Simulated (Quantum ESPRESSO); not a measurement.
# Mo (Im-3m): phonons against volume

Which modes of Mo drive its thermal expansion?

Program: Quantum ESPRESSO 7.5. Level of theory: DFT PBEsol, scalar-relativistic, plane waves, GBRV ultrasoft pseudopotentials. Results are calculated unless marked as measured.

Experimental background.

“Anisotropic Resistivity Size Effect in Epitaxial Mo(001) and Mo(011) Layers” (2023, pmc:10052566) quotes from earlier work for Mo, body-centred cubic (bulk Mo, literature value): lattice constant a (cubic lattice constant, literature experiment) 3.147 Å [literature experimental value used as input for the DFT calculation; temperature not …].

### 1. Set-up

The structure is cubic, space group Im-3m (No. 229). Conventional cell: a = 3.147 Å, b = 3.147 Å, c = 3.147 Å, α = 90.00°, β = 90.00°, γ = 90.00°. Nearest to Mo lie 8 Mo at 2.73 Å.

### 2. A first coarse run

A cheap single point shows whether the cell is a metal or an insulator and how far it is from rest; that sets the k-mesh and the occupations of what follows.

Input file probe.in:

```
&control
   calculation = 'scf'
   prefix = 'x'
   outdir = './tmp'
   pseudo_dir = './pseudo'
   tprnfor = .true.
   tstress = .true.
   verbosity = 'high'
/
&system
   ibrav = 0
   nat = 1
   ntyp = 1
   ecutwfc = 40.0
   ecutrho = 240.0
   occupations = 'smearing'
   smearing = 'gaussian'
   degauss = 0.01
/
&electrons
   conv_thr = 1.0d-07
   mixing_beta = 0.7
   electron_maxstep = 100
/
ATOMIC_SPECIES
 Mo     95.9500  Mo.upf
CELL_PARAMETERS angstrom
    -1.573415000    1.573415000    1.573415000
     1.573415000   -1.573415000    1.573415000
     1.573415000    1.573415000   -1.573415000
ATOMIC_POSITIONS crystal
 Mo     0.000000000   0.000000000   0.000000000
K_POINTS automatic
 8 8 8 0 0 0
```

Command:

```
$ OMP_NUM_THREADS=1 mpirun -n 8 pw.x -nk 8 -in probe.in > probe.out
```

Output:

```text
Program PWSCF v.7.5

     This program is part of the open-source Quantum ESPRESSO suite
     for quantum simulation of materials; please cite
         "P. Giannozzi et al., J. Phys.:Condens. Matter 21 395502 (2009);
         "P. Giannozzi et al., J. Phys.:Condens. Matter 29 465901 (2017);
         "P. Giannozzi et al., J. Chem. Phys. 152 154105 (2020);
     in publications or presentations arising from this work. More details at

     Message from routine setup:
     using ibrav=0 with symmetry is DISCOURAGED, use correct ibrav instead

     G-vector sticks info
     --------------------
     sticks:   dense  smooth     PW     G-vecs:    dense   smooth      PW
     Sum         475     315    129                 6603     3559     959

     Using Slab Decomposition

     bravais-lattice index     =            0
     lattice parameter (alat)  =       5.1499  a.u.
     unit-cell volume          =     105.1445 (a.u.)^3
     number of atoms/cell      =            1
     number of atomic types    =            1
     number of electrons       =        14.00
     number of Kohn-Sham states=           11
     kinetic-energy cutoff     =      40.0000  Ry
     charge density cutoff     =     240.0000  Ry
     scf convergence threshold =      1.0E-07
     mixing beta               =       0.7000
     number of iterations used =            8  plain     mixing
     Exchange-correlation= SLA  PW   PSX  PSC
                           (   1   4  10   8   0   0   0)

     celldm(1)=   5.149947  celldm(2)=   0.000000  celldm(3)=   0.000000
     celldm(4)=   0.000000  celldm(5)=   0.000000  celldm(6)=   0.000000

     crystal axes: (cart. coord. in units of alat)
               a(1) = (  -0.577350   0.577350   0.577350 )
               a(2) = (   0.577350  -0.577350   0.577350 )
               a(3) = (   0.577350   0.577350  -0.577350 )

     reciprocal axes: (cart. coord. in units 2 pi/alat)
               b(1) = ( -0.000000  0.866025  0.866025 )
               b(2) = (  0.866025 -0.000000  0.866025 )
               b(3) = (  0.866025  0.866025  0.000000 )

     PseudoPot. # 1 for Mo read from file:
     ./pseudo/Mo.upf
     Pseudo is Ultrasoft + core correction, Zval = 14.0
     Using radial grid of  889 points,  6 beta functions with:
                l(1) =   0
                l(2) =   0
                l(3) =   1
                l(4) =   1
                l(5) =   2
                l(6) =   2
     Q(r) pseudized with  6 coefficients,  rinner =    1.000   1.000   1.000
                                                       1.000   1.000

     atomic species   valence    mass     pseudopotential
     Mo               14.00    95.95000     Mo( 1.00)

     48 Sym. Ops., with inversion, found

                                    s                        frac. trans.

      isym =  1     identity

 cryst.   s( 1) = (     1          0          0      )
                  (     0          1          0      )
                  (     0          0          1      )

 cart.    s( 1) = (  1.0000000  0.0000000  0.0000000 )
                  (  0.0000000  1.0000000 -0.0000000 )
                  ( -0.0000000 -0.0000000  1.0000000 )

      isym =  2     180 deg rotation - cart. axis [0,0,1]

 cryst.   s( 2) = (     0          1          0      )
                  (     1          0          0      )
                  (    -1         -1         -1      )

 cart.    s( 2) = ( -1.0000000 -0.0000000  0.0000000 )
                  ( -0.0000000 -1.0000000 -0.0000000 )
                  (  0.0000000  0.0000000  1.0000000 )

      isym =  3     180 deg rotation - cart. axis [0,1,0]

 cryst.   s( 3) = (     0          0          1      )
                  (    -1         -1         -1      )
                  (     1          0          0      )

 cart.    s( 3) = ( -1.0000000  0.0000000 -0.0000000 )
                  ( -0.0000000  1.0000000  0.0000000 )
                  (  0.0000000 -0.0000000 -1.0000000 )

      isym =  4     180 deg rotation - cart. axis [1,0,0]

 cryst.   s( 4) = (    -1         -1         -1      )
                  (     0          0          1      )
                  (     0          1          0      )

 cart.    s( 4) = (  1.0000000 -0.0000000 -0.0000000 )
                  (  0.0000000 -1.0000000  0.0000000 )
                  ( -0.0000000  0.0000000 -1.0000000 )

      isym =  5     180 deg rotation - cart. axis [1,1,0]

 cryst.   s( 5) = (    -1          0          0      )
[...]
cart.    s( 5) = (  0.0000000  1.0000000 -0.0000000 )
[...]
isym =  6     180 deg rotation - cart. axis [1,-1,0]

 cryst.   s( 6) = (     0         -1          0      )
[...]
cart.    s( 6) = ( -0.0000000 -1.0000000 -0.0000000 )
[...]
isym =  7      90 deg rotation - cart. axis [0,0,-1]

 cryst.   s( 7) = (     1          1          1      )
[...]
cart.    s( 7) = ( -0.0000000  1.0000000  0.0000000 )
[...]
isym =  8      90 deg rotation - cart. axis [0,0,1]

 cryst.   s( 8) = (     0          0         -1      )
[...]
cart.    s( 8) = (  0.0000000 -1.0000000  0.0000000 )
[...]
isym =  9     180 deg rotation - cart. axis [1,0,1]

 cryst.   s( 9) = (    -1          0          0      )
[...]
cart.    s( 9) = (  0.0000000 -0.0000000  1.0000000 )
[...]
isym = 10     180 deg rotation - cart. axis [-1,0,1]

 cryst.   s(10) = (     0          0         -1      )
[...]
cart.    s(10) = (  0.0000000 -0.0000000 -1.0000000 )
[...]
isym = 11      90 deg rotation - cart. axis [0,1,0]

 cryst.   s(11) = (     1          1          1      )
[...]
cart.    s(11) = ( -0.0000000  0.0000000  1.0000000 )
[...]
isym = 12      90 deg rotation - cart. axis [0,-1,0]

 cryst.   s(12) = (     0         -1          0      )
[...]
cart.    s(12) = (  0.0000000  0.0000000 -1.0000000 )
[...]
isym = 13     180 deg rotation - cart. axis [0,1,1]

 cryst.   s(13) = (     1          1          1      )
[...]
cart.    s(13) = ( -1.0000000  0.0000000  0.0000000 )
[...]
isym = 14     180 deg rotation - cart. axis [0,1,-1]

 cryst.   s(14) = (    -1          0          0      )
[...]
cart.    s(14) = ( -1.0000000  0.0000000 -0.0000000 )
[...]
isym = 15      90 deg rotation - cart. axis [-1,0,0]

[...]
-39.6345 -14.5946 -13.6246 -13.1844  15.9592  17.8993  22.9285  23.0084
    23.6368  26.1161  32.9728

     occupation numbers
     1.0000   1.0000   1.0000   1.0000   1.0000   1.0000   0.0000   0.0000
     0.0000   0.0000   0.0000

          k = 0.2165 0.1083 0.1083 (   441 PWs)   bands (ev):

   -39.7986 -13.7455 -13.3227 -13.2259  15.7952  19.2197  19.2877  21.9998
    22.1154  23.2653  37.2129

     occupation numbers
     1.0000   1.0000   1.0000   1.0000   1.0000   1.0000   1.0000   0.0000
     0.0000   0.0000   0.0000

          k = 0.3248 0.2165 0.1083 (   449 PWs)   bands (ev):

   -39.7032 -14.1894 -13.5214 -13.2501  16.7292  18.4983  19.5726  22.3448
    23.5775  24.4675  35.3429

     occupation numbers
     1.0000   1.0000   1.0000   1.0000   1.0000   1.0000   1.0000   0.0000
     0.0000   0.0000   0.0000

          k = 0.4330 0.3248 0.1083 (   451 PWs)   bands (ev):

   -39.6347 -14.4852 -13.6758 -13.2583  16.4777  18.0940  21.0680  22.8495
    24.0068  26.8836  33.0564

     occupation numbers
     1.0000   1.0000   1.0000   1.0000   1.0000   1.0000   0.9085   0.0000
     0.0000   0.0000   0.0000

          k = 0.4330 0.2165 0.2165 (   452 PWs)   bands (ev):

[...]
occupation numbers
[...]
k = 0.5413 0.3248 0.2165 (   450 PWs)   bands (ev):

[...]
occupation numbers
[...]
k = 0.2165 0.2165 0.2165 (   447 PWs)   bands (ev):

[...]
occupation numbers
[...]
k = 0.3248 0.3248 0.2165 (   446 PWs)   bands (ev):

[...]
occupation numbers
[...]
k = 0.4330 0.4330 0.2165 (   456 PWs)   bands (ev):

[...]
occupation numbers
[...]
k = 0.0000 0.0000 0.2165 (   446 PWs)   bands (ev):

[...]
occupation numbers
[...]
k = 0.4330 0.3248 0.3248 (   455 PWs)   bands (ev):

[...]
occupation numbers
[...]
k = 0.0000-0.1083 0.3248 (   448 PWs)   bands (ev):

[...]
occupation numbers
[...]
k =-0.0000-0.2165 0.4330 (   450 PWs)   bands (ev):

[...]
k = 0.1083-0.1083 0.4330 (   445 PWs)   bands (ev):

[...]
k =-0.8660-0.3248-0.3248 (   446 PWs)   bands (ev):

[...]
k =-0.7578-0.2165-0.3248 (   451 PWs)   bands (ev):

[...]
k =-0.6495-0.2165-0.2165 (   454 PWs)   bands (ev):

[...]
k = 0.4330 0.4330 0.4330 (   456 PWs)   bands (ev):

[...]
occupation numbers
[...]
k = 0.0000 0.0000 0.4330 (   442 PWs)   bands (ev):

[...]
occupation numbers
[...]
k =-0.0000-0.1083 0.5413 (   441 PWs)   bands (ev):

[...]
occupation numbers
[...]
k =-0.8660-0.2165-0.2165 (   444 PWs)   bands (ev):

[...]
occupation numbers
[...]
k =-0.7578-0.1083-0.2165 (   449 PWs)   bands (ev):

   -39.5213 -14.2609 -14.0623 -13.7381  16.9852  17.2767  20.6940  23.1501
[...]
occupation numbers
     1.0000   1.0000   1.0000   1.0000   1.0000   1.0000   1.0000   0.0000
[...]
k =-0.0000-0.0000 0.6495 (   454 PWs)   bands (ev):

   -39.5036 -14.1427 -14.0041 -14.0041  16.5624  16.8827  22.9414  22.9414
[...]
occupation numbers
     1.0000   1.0000   1.0000   1.0000   1.0000   1.0000   0.0000   0.0000
[...]
k =-0.8660-0.1083-0.1083 (   458 PWs)   bands (ev):

   -39.4737 -14.2184 -14.0770 -14.0163  16.2353  16.3850  23.3401  23.6703
[...]
occupation numbers
     1.0000   1.0000   1.0000   1.0000   1.0000   1.0000   0.0000   0.0000
[...]
k =-0.8660-0.8660-0.8660 (   466 PWs)   bands (ev):

   -39.4457 -14.1513 -14.1513 -14.1513  15.8360  15.8360  25.3445  25.3445
[...]
occupation numbers
     1.0000   1.0000   1.0000   1.0000   1.0000   1.0000   0.0000   0.0000
[...]
the Fermi energy is    21.1961 ev

!    total energy              =    -139.33802720 Ry
     estimated scf accuracy    <       0.00000003 Ry
     smearing contrib. (-TS)   =      -0.00060097 Ry
     internal energy E=F+TS    =    -139.33742623 Ry

     The total energy is F=E-TS. E is the sum of the following terms:
     one-electron contribution =     -17.74960425 Ry
     hartree contribution      =      17.58130293 Ry
     xc contribution           =     -19.22089645 Ry
     ewald contribution        =    -119.94822846 Ry

     convergence has been achieved in   5 iterations

     negative rho (up, down):  2.018E-05 0.000E+00

     Forces acting on atoms (cartesian axes, Ry/au):

     atom    1 type  1   force =     0.00000000    0.00000000    0.00000000
     The non-local contrib.  to forces
     atom    1 type  1   force =     0.00000000    0.00000000    0.00000000
     The ionic contribution  to forces
     atom    1 type  1   force =    -0.00000000   -0.00000000   -0.00000000
     The local contribution  to forces
     atom    1 type  1   force =     0.00000000    0.00000000    0.00000000
     The core correction contribution to forces
     atom    1 type  1   force =    -0.00000000   -0.00000000   -0.00000000
     The Hubbard contrib.    to forces
     atom    1 type  1   force =     0.00000000    0.00000000    0.00000000
     The SCF correction term to forces
     atom    1 type  1   force =     0.00000000    0.00000000   -0.00000000

     Total force =     0.000000     Total SCF correction =     0.000000

     Computing stress (Cartesian axis) and pressure

     negative rho (up, down):  2.018E-05 0.000E+00
          total   stress  (Ry/bohr**3)                   (kbar)     P=      -41.96
  -0.00028522   0.00000000   0.00000000          -41.96        0.00        0.00
   0.00000000  -0.00028522   0.00000000            0.00      -41.96        0.00
   0.00000000   0.00000000  -0.00028522            0.00        0.00      -41.96

     kinetic stress (kbar)  27236.91     -0.00     -0.00
[...]
local   stress (kbar)  -2841.96     -0.00      0.00
[...]
nonloc. stress (kbar)  31446.57      0.00      0.00
[...]
hartree stress (kbar)   8199.19      0.00     -0.00
[...]
exc-cor stress (kbar)  -2860.27      0.00     -0.00
[...]
corecor stress (kbar)  -5283.51      0.00      0.00
[...]
ewald   stress (kbar) -55938.88      0.00     -0.00
[...]
hubbard stress (kbar)      0.00      0.00      0.00
[...]
DFT-D   stress (kbar)      0.00      0.00      0.00
[...]
XDM     stress (kbar)      0.00      0.00      0.00
[...]
dft-nl  stress (kbar)      0.00      0.00      0.00
                                0.00      0.00      0.00
                                0.00      0.00      0.00

     TS-vdW  stress (kbar)      0.00      0.00      0.00
                                0.00      0.00      0.00
                                0.00      0.00      0.00

     MDB     stress (kbar)      0.00      0.00      0.00
                                0.00      0.00      0.00
                                0.00      0.00      0.00

     3D-RISM stress (kbar)      0.00      0.00      0.00
                                0.00      0.00      0.00
                                0.00      0.00      0.00

     Writing all to output data dir ./tmp/x.save/ :
     XML data file, charge density, pseudopotentials, collected wavefunctions

   JOB DONE.
```

Wall time 1.2 s (8 MPI ranks of Arm Neoverse V1, shared host).

This step gave:

- volume per atom: 15.58 Å³
- pressure: -4.196 GPa
- gap on the k-mesh: 0 eV

The start is under -4.2 GPa at this level and looks like a metal on this mesh.

[end of part 1 of 6]

[Logs are printed without paths, hosts, clocks, repeated set-up lines and the standing remarks that a program may print on its own settings, such as how far it seeks lower states.]

[Hosts, paths, dates, database ids (printed as entryN), source tags and the programs' standing remarks are cut or masked in the printed files.]

[A step with changed settings may run another functional than the one named; its input shows which.]

[Pressures of single members of a volume series are the stress at the run's cutoff; with an incomplete basis they can lie off −dE/dV of the same runs, and they are not shown converged.]
